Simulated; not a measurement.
# Where H_P puts its levels in the gap of BP (F-43m)

Aim: at which Fermi levels does H_P in BP (F-43m) change its charge? The model is a cell of 54 host atoms with 1 P taken out and 1 H put in.

Main program and level: unnamed code; place-levels on r2SCAN runs: charge-transition levels and formation energies with image-charge correction and potential alignment at the atomic sites; PAW set soft_1.

## Step 1: Starting point

The cell holds 54 atoms: 27 B, 26 P and 1 H. Its edges and angles: a = 9.623 Å, b = 9.623 Å, c = 9.623 Å, α = 60.0°, β = 60.0°, γ = 60.0°. It derives from BP (space group F-43m). Nearest the centre at fractional (0.250, 0.583, 0.583): H10 at 0.00 Å, B35 at 1.96 Å, B29 at 1.96 Å, B17 at 1.96 Å, B33 at 1.96 Å, P28 at 3.21 Å, P14 at 3.21 Å, P6 at 3.21 Å.

Coordinates:

```xyz
54
Lattice="0.0000 6.8046 6.8046 6.8046 0.0000 6.8046 6.8046 6.8046 0.0000" Properties=species:S:1:pos:R:3 pbc="T T T"
B     0.0000    0.0000    0.0000
P     3.4023    3.4023    3.4023
B     2.2682    2.2682    0.0000
P     5.6705    5.6705    3.4023
B     4.5364    4.5364    0.0000
P     7.9386    7.9386    3.4023
B     2.2682    0.0000    2.2682
P     5.6705    3.4023    5.6705
B     4.5364    2.2682    2.2682
H     7.9386    5.6705    5.6705
B     6.8046    4.5364    2.2682
P    10.2068    7.9386    5.6705
B     4.5364    0.0000    4.5364
P     7.9386    3.4023    7.9386
B     6.8046    2.2682    4.5364
P    10.2068    5.6705    7.9386
B     9.0727    4.5364    4.5364
P    12.4750    7.9386    7.9386
B     0.0000    2.2682    2.2682
P     3.4023    5.6705    5.6705
B     2.2682    4.5364    2.2682
P     5.6705    7.9386    5.6705
B     4.5364    6.8046    2.2682
P     7.9386   10.2068    5.6705
B     2.2682    2.2682    4.5364
P     5.6705    5.6705    7.9386
B     4.5364    4.5364    4.5364
P     7.9386    7.9386    7.9386
B     6.8046    6.8046    4.5364
P    10.2068   10.2068    7.9386
B     4.5364    2.2682    6.8046
P     7.9386    5.6705   10.2068
B     6.8046    4.5364    6.8046
P    10.2068    7.9386   10.2068
B     9.0727    6.8046    6.8046
P    12.4750   10.2068   10.2068
B     0.0000    4.5364    4.5364
P     3.4023    7.9386    7.9386
B     2.2682    6.8046    4.5364
P     5.6705   10.2068    7.9386
B     4.5364    9.0727    4.5364
P     7.9386   12.4750    7.9386
B     2.2682    4.5364    6.8046
P     5.6705    7.9386   10.2068
B     4.5364    6.8046    6.8046
P     7.9386   10.2068   10.2068
B     6.8046    9.0727    6.8046
P    10.2068   12.4750   10.2068
B     4.5364    4.5364    9.0727
P     7.9386    7.9386   12.4750
B     6.8046    6.8046    9.0727
P    10.2068   10.2068   12.4750
B     9.0727    9.0727    9.0727
P    12.4750   12.4750   12.4750
```

Screening for the image-charge correction: ε∞ = 9.31, ε0 = 9.42, computed on the host (DFPT, PBEsol, on the r2SCAN cell), and a cell off the functional's own equilibrium shifts the ionic part.

The cell's shortest repeat is 9.6 Å.

## Step 2: The runs of each charge state

Levels follow from differences of total energies between charge states, each relaxed by itself.

Each atom starts 0.05 Å or so off its site in a random direction: a symmetric start keeps its symmetry, and would miss off-centre moves and Jahn–Teller distortions. Forces are taken on a 2×2×2 shifted mesh. The cell holds 1 electron more than the neutral one, with a uniform background that keeps it neutral on the whole. The electron count is odd, so at least one spin is unpaired; this run locks the moment at 1 μB.

The sampling was tested on the host first: at the k-points planned (1x1x1 shifted 0.25 0.25 0.25) its energy lies 0.152 eV an atom from the dense-mesh value, so the final energies take a denser sampling.

One state's input; the others differ in charge, spin, start and seed, and in occupations where the table says so.

qm1_M1.relax/input.yaml reads:

```yaml
crystal:
  lattice:
    - [0.0, 2.26818541, 2.26818541]
    - [2.26818541, 0.0, 2.26818541]
    - [2.26818541, 2.26818541, 0.0]
  atoms:
    - { symbol: B, position: [0.0, 0.0, 0.0] }
    - { symbol: P, position: [0.75, 0.75, 0.75] }
  supercell: [3, 3, 3]
  defects: [{ substitution: { at: 9, symbol: H } }]
total_charge: -1
basis:
  ecutwfc: 500
  xc_grid: 2
hamiltonian:
  xc: r2scan
  pseudopotentials: { kind: paw, paw: { folder: soft_1 } }
kpoints:
  mp_grid: { grid: [2, 2, 2], shift: [0.5, 0.5, 0.5] }
magnetization:
  spin_polarized: true
  initial_magnetization: 1
  spin_locking: { lock_magnetization: hard }
scf:
  occupations: { method: fixed }
  max_iter: 80
output:
  forces: true
  charged_corrections: { epsilon: 9.31, static_epsilon: 9.42 }
relax:
  f_tol: 0.02
  max_steps: 80
  random_displacement: { amplitude: 0.05, seed: 3557 }
checkpoint:
  write: "../qm1_M1.relax.run"
  compress: false
  write_wavefunctions: true
  write_every: 100000
```

Run with:

```bash
$ dft run input.yaml --threads 4 --pin off --max-ram 7536MiB --backend cpu --events-out ev --progress --plain --runs-dir out
```

The run of this state that the levels use, under r2SCAN:

qm1_M1.point/input.yaml reads:

```yaml
crystal:
  checkpoint: "../qm1_M1.relax.run"
  host: checkpoint
total_charge: -1
basis:
  ecutwfc: 500
  xc_grid: 2
hamiltonian:
  xc: r2scan
  pseudopotentials: { kind: paw, paw: { folder: soft_1 } }
kpoints:
  mp_grid: { grid: [2, 2, 2], shift: [0.5, 0.5, 0.5] }
magnetization:
  spin_polarized: true
  initial_magnetization: 1
  spin_locking: { lock_magnetization: hard }
scf:
  occupations: { method: fixed }
  max_iter: 80
output:
  forces: true
  eigenvalues: true
  charged_corrections:
    epsilon: 9.31
    static_epsilon: 9.42
    defect_position: [0.25, 0.583333, 0.583333]
  eigenstates: { localisation: true }
  populations: true
  efg: {}
checkpoint:
  read: "../qm1_M1.relax.run"
  write: "../qm1_M1.point.run"
  compress: false
  write_wavefunctions: false
  write_every: 100000
```

Relaxations under r2SCAN at a 2×2×2 shifted mesh; times on 4 threads of Arm Neoverse V1, shared host:

| charge | moment (μB) | occupations | outcome | steps | largest displacement against the far atoms (Å) | time |
| --- | --- | --- | --- | --- | --- | --- |
| −1 | 1 | fixed | converged | 11 | 0.83 | 9.4 min |
| 0 | 0 | fixed | converged | 10 | 0.85 | 3.6 min |
| +1 | 1 | fixed | converged | 9 | 0.77 | 9.2 min |
| +2 | 0 | fixed | converged | 9 | 0.74 | 3.2 min |
| +3 | 1 | fixed | converged | 14 | 0.73 | 12 min |
| 0 | 2 | fixed | converged | 8 | 0.78 | 11 min |
| +2 | 2 | fixed | converged | 10 | 0.76 | 12 min |

Single points under r2SCAN at a 2×2×2 shifted mesh; times on 4 threads of Arm Neoverse V1, shared host:

| charge | moment (μB) | occupations | outcome | time |
| --- | --- | --- | --- | --- |
| −1 | 1 | fixed | converged | 58 s |
| 0 | 0 | fixed | converged | 29 s |
| +1 | 1 | fixed | converged | 58 s |
| +2 | 0 | fixed | converged | 25 s |
| +3 | 1 | fixed | converged | 57 s |
| 0 | 2 | fixed | converged | 67 s |
| +2 | 2 | fixed | converged | 65 s |

Distances (Å) from H10 to the nearest atoms after relaxation with r2SCAN:

| charge | moment (μB) | 1. | 2. | 3. | 4. | 5. | 6. |
| --- | --- | --- | --- | --- | --- | --- | --- |
| −1 | 1 | B 1.19 | B 2.52 | B 2.52 | B 2.54 | P 2.56 | P 2.58 |
| 0 | 0 | B 1.19 | P 2.56 | P 2.57 | P 2.57 | B 2.57 | B 2.58 |
| 0 | 2 | B 1.21 | B 2.55 | B 2.57 | B 2.57 | P 2.60 | P 2.60 |
| +1 | 1 | B 1.22 | P 2.60 | B 2.61 | B 2.61 | P 2.61 | P 2.61 |
| +2 | 0 | B 1.25 | P 2.63 | P 2.63 | P 2.63 | B 2.65 | B 2.66 |
| +2 | 2 | B 1.22 | B 2.60 | B 2.60 | P 2.61 | B 2.61 | P 2.62 |
| +3 | 1 | B 1.24 | P 2.63 | P 2.64 | P 2.64 | B 2.65 | B 2.65 |

## Step 3: place-levels, r2SCAN

A charged cell interacts with its images and the background, and its potential has another zero than the host's. place-levels removes the first by a point-charge model, screened by the static dielectric constant since the ions have relaxed around the charge, and the second by comparing potentials at atoms far from the defect.

The host is a run of the defect-free crystal in the same cutoffs, grids and k-points, so that basis and sampling errors cancel in part in the differences. The host is run in a cell of 2 atoms on a matching mesh. Its band edges are searched through the zone by a band path, so the gap is smaller than, or equal to, that on the mesh. Chemical potentials are energies per atom of P (black phosphorus) and H (H2 molecule), run with the same functional and cutoff.

levels.point.yaml reads:

```yaml
host:
  run: host.point.run
states: [qm1_M1.point.run, q0.point.run, qp1_M1.point.run, qp2.point.run, qp3_M1.point.run, q0_M2.point.run, qp2_M2.point.run]
geometry_from:
  qm1_M1.point.run: qm1_M1.relax.run
  q0.point.run: q0.relax.run
  qp1_M1.point.run: qp1_M1.relax.run
  qp2.point.run: qp2.relax.run
  qp3_M1.point.run: qp3_M1.relax.run
  q0_M2.point.run: q0_M2.relax.run
  qp2_M2.point.run: qp2_M2.relax.run
  host.point.run: host.relax.run
chemical_potentials:
  P:
    energy: -759.166194
    dataset: "<sha256 of the dataset>"
  H:
    energy: -15.945394
    dataset: "<sha256 of the dataset>"
epsilon: 9.31
static_epsilon: 9.42
vertical:
  - { from: qm1_M1.point.run, to: qm1_M1.point_neutral.run }
  - { from: qp1_M1.point.run, to: qp1_M1.point_neutral.run }
  - { from: qp2.point.run, to: qp2.point_neutral.run }
  - { from: qp3_M1.point.run, to: qp3_M1.point_neutral.run }
  - { from: qp2_M2.point.run, to: qp2_M2.point_neutral.run }
```

Run with:

```bash
$ dft place-levels levels.point.yaml -- --threads 4 --pin off --max-ram 7536MiB
```

Numbers of over 12 decimals in the logs are rounded to 6 here.

The program printed:

```text
[... repeated set-up lines and file paths are left out, and long positions are rounded to six places ...]
(+3/+2) 0.000 eV above the valence edge (-1.365 eV without the band-filling correction), 1.407 eV under the conduction edge; not on the lower envelope
(+2/+1) 0.274 eV beneath the valence edge (-0.443 eV without the band-filling correction), in the valence band; not on the lower envelope
(+1/0) 0.324 eV above the valence edge, 1.083 eV under the conduction edge
(0/-1) 1.137 eV above the valence edge, 0.270 eV under the conduction edge
(+3/+1) 0.137 eV beneath the valence edge (-0.904 eV without the band-filling correction), in the valence band: charges between them are lowest nowhere
formation energy of charge +3: +4.743 eV with the Fermi level at the valence edge
formation energy of charge +2: +4.743 eV with the Fermi level at the valence edge
formation energy of charge +1: +4.468 eV with the Fermi level at the valence edge
formation energy of charge 0: +4.793 eV with the Fermi level at the valence edge
formation energy of charge -1: +5.930 eV with the Fermi level at the valence edge
vertical -1 to 0: no energy, since no alignment is typed
  the change from vertical[0].from (qm1_M1.point.run) to vertical[0].to (qm1_M1.point_neutral.run): by its potential at epsilon 9.31 it stands at 0.275 0.609 0.633, with an rms radius of about 2.8 Å (1.7 1.7 1.4 Å across the planes of the cell's vectors); [...]
vertical +1 to 0: no energy, since no alignment is typed
  the change from vertical[1].from (qp1_M1.point.run) to vertical[1].to (qp1_M1.point_neutral.run): by its potential at epsilon 9.31 it stands at 0.271 0.656 0.604, with an rms radius of about 2.1 Å (1.4 0.8 1.4 Å across the planes of the cell's vectors); [...]
vertical +2 to 0: no energy, since no alignment is typed
  the change from vertical[2].from (qp2.point.run) to vertical[2].to (qp2.point_neutral.run): by its potential at epsilon 9.31 it stands at 0.276 0.610 0.610, with an rms radius of about 2.4 Å (1.4 1.4 1.4 Å across the planes of the cell's vectors); [...]
vertical +3 to 0: no energy, since no alignment is typed
  the change from vertical[3].from (qp3_M1.point.run) to vertical[3].to (qp3_M1.point_neutral.run): by its potential at epsilon 9.31 it stands at 0.274 0.649 0.606, with an rms radius of about 3.0 Å (1.9 1.5 1.9 Å across the planes of the cell's vectors); [...]
vertical +2 to 0: no energy, since no alignment is typed
  the change from vertical[4].from (qp2_M2.point.run) to vertical[4].to (qp2_M2.point_neutral.run): by its potential at epsilon 9.31 it stands at 0.265 0.646 0.599, with an rms radius of about 3.5 Å (2.1 1.9 2.1 Å across the planes of the cell's vectors); [...]
  edges by r2scan, gap 1.407 eV; the host is sampled to repeats of 19.25 Å
  the defect's cells are sampled to repeats of 19.25 Å, like sampling
  charge +3: -24028.7823 eV with its correction of +0.435 eV, at epsilon 9.42, aligned at sites: -0.6275 eV, mean over 19 atomic sites at or beyond 4.81 Å from the defect at [0.2500, 0.5833, 0.5833], with -0.000000 for the charge's moments and without [...]
  charge +2: -24020.9174 eV with its correction of +0.027 eV, at epsilon 9.42, aligned at sites: -0.5016 eV, mean over 19 atomic sites at or beyond 4.81 Å from the defect at [0.2500, 0.5833, 0.5833], with +0.000000 for the charge's moments and without [...]
  charge +1: -24012.1307 eV with its correction of -0.189 eV, at epsilon 9.42, aligned at sites: -0.4461 eV, mean over 19 atomic sites at or beyond 4.81 Å from the defect at [0.2500, 0.5833, 0.5833], with -0.000000 for the charge's moments and without [...]
  charge 0: +0.000 eV for its dipole among its images, +0.122 omitted
  charge -1: -23992.2106 eV with its correction of +0.582 eV, at epsilon 9.42, aligned at sites: -0.3240 eV, mean over 19 atomic sites at or beyond 4.81 Å from the defect at [0.2500, 0.5833, 0.5833], with +0.000000 for the charge's moments and without [...]
  charge +2: states[6] (qp2_M2.point.run) stands 0.594 eV higher, with a moment of 2.00 μB against 0.00
  charge 0: states[5] (q0_M2.point.run) stands 0.202 eV higher, with a moment of 2.00 μB against 0.00
  of states[4] (qp3_M1.point.run): it parts from the run at its places by a charge that spreads by about 1.9 Å along one vector (1.4 Å or more is wide), by its potential at epsilon 9.31, taken for that of held ions (one typed too small widens it), where the [...]
  of states[3] (qp2.point.run): it parts from the run at its places by a charge that spreads by about 1.4 Å along one vector (1.4 Å or more is wide), by its potential at epsilon 9.31, taken for that of held ions (one typed too small widens it), where the cell [...]
  of states[2] (qp1_M1.point.run): its alignment with the host at atomic sites is doubtful: the mean over the far sites moves by -0.1829 eV from their farther parts to their nearer, more than 0.05 eV. [...]
  of states[1] (q0.point.run): its alignment with the host at atomic sites is doubtful: the mean over the far sites moves by -0.0686 eV from their farther parts to their nearer, more than 0.05 eV. [...]
  of states[0] (qm1_M1.point.run): it parts from the run at its places by a charge that spreads by about 1.7 Å along one vector (1.4 Å or more is wide), by its potential at epsilon 9.31, taken for that of held ions (one typed too small widens it), where the [...]
  of states[6] (qp2_M2.point.run): it parts from the run at its places by a charge that spreads by about 2.1 Å along one vector (1.4 Å or more is wide), by its potential at epsilon 9.31, taken for that of held ions (one typed too small widens it), where the [...]
  of states[5] (q0_M2.point.run): its moments are held at its close (magnetization.spin_locking), by a field of 0.193 eV a Bohr magneton, and its energy and levels are of the state that this holds: a run that lets them go can end lower; band_overlap_at_count; [...]
  of vertical[0].from (qm1_M1.point.run): stability_check_not_made; [...]
  of vertical[1].from (qp1_M1.point.run): stability_check_not_made
  of vertical[2].from (qp2.point.run): it parts from the run at its places by a charge that spreads by about 1.4 Å along one vector (1.4 Å or more is wide), by its potential at epsilon 9.31, taken for that of held ions (one typed too small widens it), where [...]
  of vertical[3].from (qp3_M1.point.run): band_overlap_at_count; stability_check_not_made; of the run under geometry_from: band_overlap_at_count; [...]
  of vertical[4].from (qp2_M2.point.run): its moments are held at its close (magnetization.spin_locking), by a field of 0.380 eV a Bohr magneton, and its energy and levels are of the state that this holds: a run that lets them go can end lower; [...]
```

Elapsed: 0.74 s, on 4 threads of Arm Neoverse V1, shared host.

Under r2SCAN the gap is 1.41 eV, (+3/+2) 0.00 (with band filling), (+2/+1) -0.27 (outside the gap) (with band filling), (+1/0) 0.32, (0/−1) 1.14 eV.

Levels between the charges placed, in eV above the valence top:

|  | gap (eV) | (+3/+2) | (+2/+1) | (+1/0) | (0/−1) |
| --- | --- | --- | --- | --- | --- |
| r2SCAN | 1.41 | 0.00 | -0.27 | 0.32 | 1.14 |

Corrections by state:

| charge | moment (μB) | image terms and alignment (eV) | band filling (eV) | ε used | over the lowest of its charge, as the program ranks them, band filling apart (eV) |
| --- | --- | --- | --- | --- | --- |
| +3 | 1.0 | 0.435 | -1.533 | 9.42 | 0.000 |
| +2 | 0.0 | 0.027 | -0.168 | 9.42 | 0.000 |
| +1 | 1.0 | -0.189 | - | 9.42 | 0.000 |
| 0 | 0.0 | 0.000 | - | - | 0.000 |
| −1 | 1.0 | 0.582 | - | 9.42 | 0.000 |
| +2 | 2.0 | -0.116 | - | 9.42 | 0.594 |
| 0 | 2.0 | 0.000 | - | - | 0.202 |

The charged structures listed were also run neutral, and place-levels reads from each pair, by the potential or the spins, how wide the charge is by which they differ; that can be the carrier of either run.

| charge | rms radius (Å) | spread where it is widest against the cell (Å) | wide from (Å) | reading |
| --- | --- | --- | --- | --- |
| +3 | 3.0 | 1.85 | 1.36 | wide |
| +2 | 2.4 | 1.39 | 1.36 | wide |
| +1 | 2.1 | 1.35 | 1.36 | narrow |
| −1 | 2.8 | 1.69 | 1.36 | wide |

The neutral runs of these pairs need not share the spin of the lowest neutral state, and very wide values only mean spread over the cell.

From the program's caveats on the states, each cut to its opening words:

- charge +3 (1 μB): it parts from the run at its places by a charge that spreads by about 1.9 Å along one vector (1.4 Å or more is wide), by its potential at epsilon 9.31, taken [...]
- charge +3 (1 μB): a band-filling correction moves a carrier to the host's band edge, which changes its energy by -1.533 eV
- charge +3 (1 μB): its alignment with the host at atomic sites is doubtful: the mean over the far sites moves by -0.1937 eV from their farther parts to their nearer, more than [...]
- charge +3 (1 μB), +2 (2 μB), 0 (2 μB): filled levels lie above empty ones at the fixed electron count
- charge +3 (1 μB), +1 (1 μB), −1 (1 μB), +2 (2 μB), 0 (2 μB): flagged: stability check not made
- charge +2: it parts from the run at its places by a charge that spreads by about 1.4 Å along one vector (1.4 Å or more is wide), by its potential at epsilon 9.31, taken [...]
- charge +2: a band-filling correction moves a carrier to the host's band edge, which changes its energy by -0.168 eV
- charge +2: its alignment with the host at atomic sites is doubtful: the mean over the far sites moves by -0.3005 eV from their farther parts to their nearer, more than [...]
- charge +1 (1 μB): its alignment with the host at atomic sites is doubtful: the mean over the far sites moves by -0.1829 eV from their farther parts to their nearer, more than [...]
- charge 0: its alignment with the host at atomic sites is doubtful: the mean over the far sites moves by -0.0686 eV from their farther parts to their nearer, more than [...]
- charge 0: the far atoms show a dipole or second moment of the defect's charge, for which the correction takes or leaves out 0.122 eV: further moments aren't read, and [...]
- charge −1 (1 μB): it parts from the run at its places by a charge that spreads by about 1.7 Å along one vector (1.4 Å or more is wide), by its potential at epsilon 9.31, taken [...]
- charge −1 (1 μB): its alignment with the host at atomic sites is doubtful: the mean over the far sites moves by +0.0842 eV from their farther parts to their nearer, more than [...]
- charge +2 (2 μB): it parts from the run at its places by a charge that spreads by about 2.1 Å along one vector (1.4 Å or more is wide), by its potential at epsilon 9.31, taken [...]

The host's formation energy from the elements is -0.484 eV per atom; it sets how far the chemical potentials can move.

(Continued in part 2 of 2.)

[Logs are printed without paths, hosts, clocks, repeated set-up lines and the standing remarks that a program may print on its own settings, such as how far it seeks lower states.]

[Hosts, paths, dates, database ids (printed as entryN), source tags and the programs' standing remarks are cut or masked in the printed files.]

[Where a table of states has a column of steps, it counts the stored structures, which are thinned; the runs took as many ionic steps or more.]

[A defect's name tells the site on which it was built; relaxed atoms can leave that site.]

[For some hosts the program warned that the k-mesh of the response run may be too coarse for force constants and the static dielectric constant; such warnings are not shown here.]
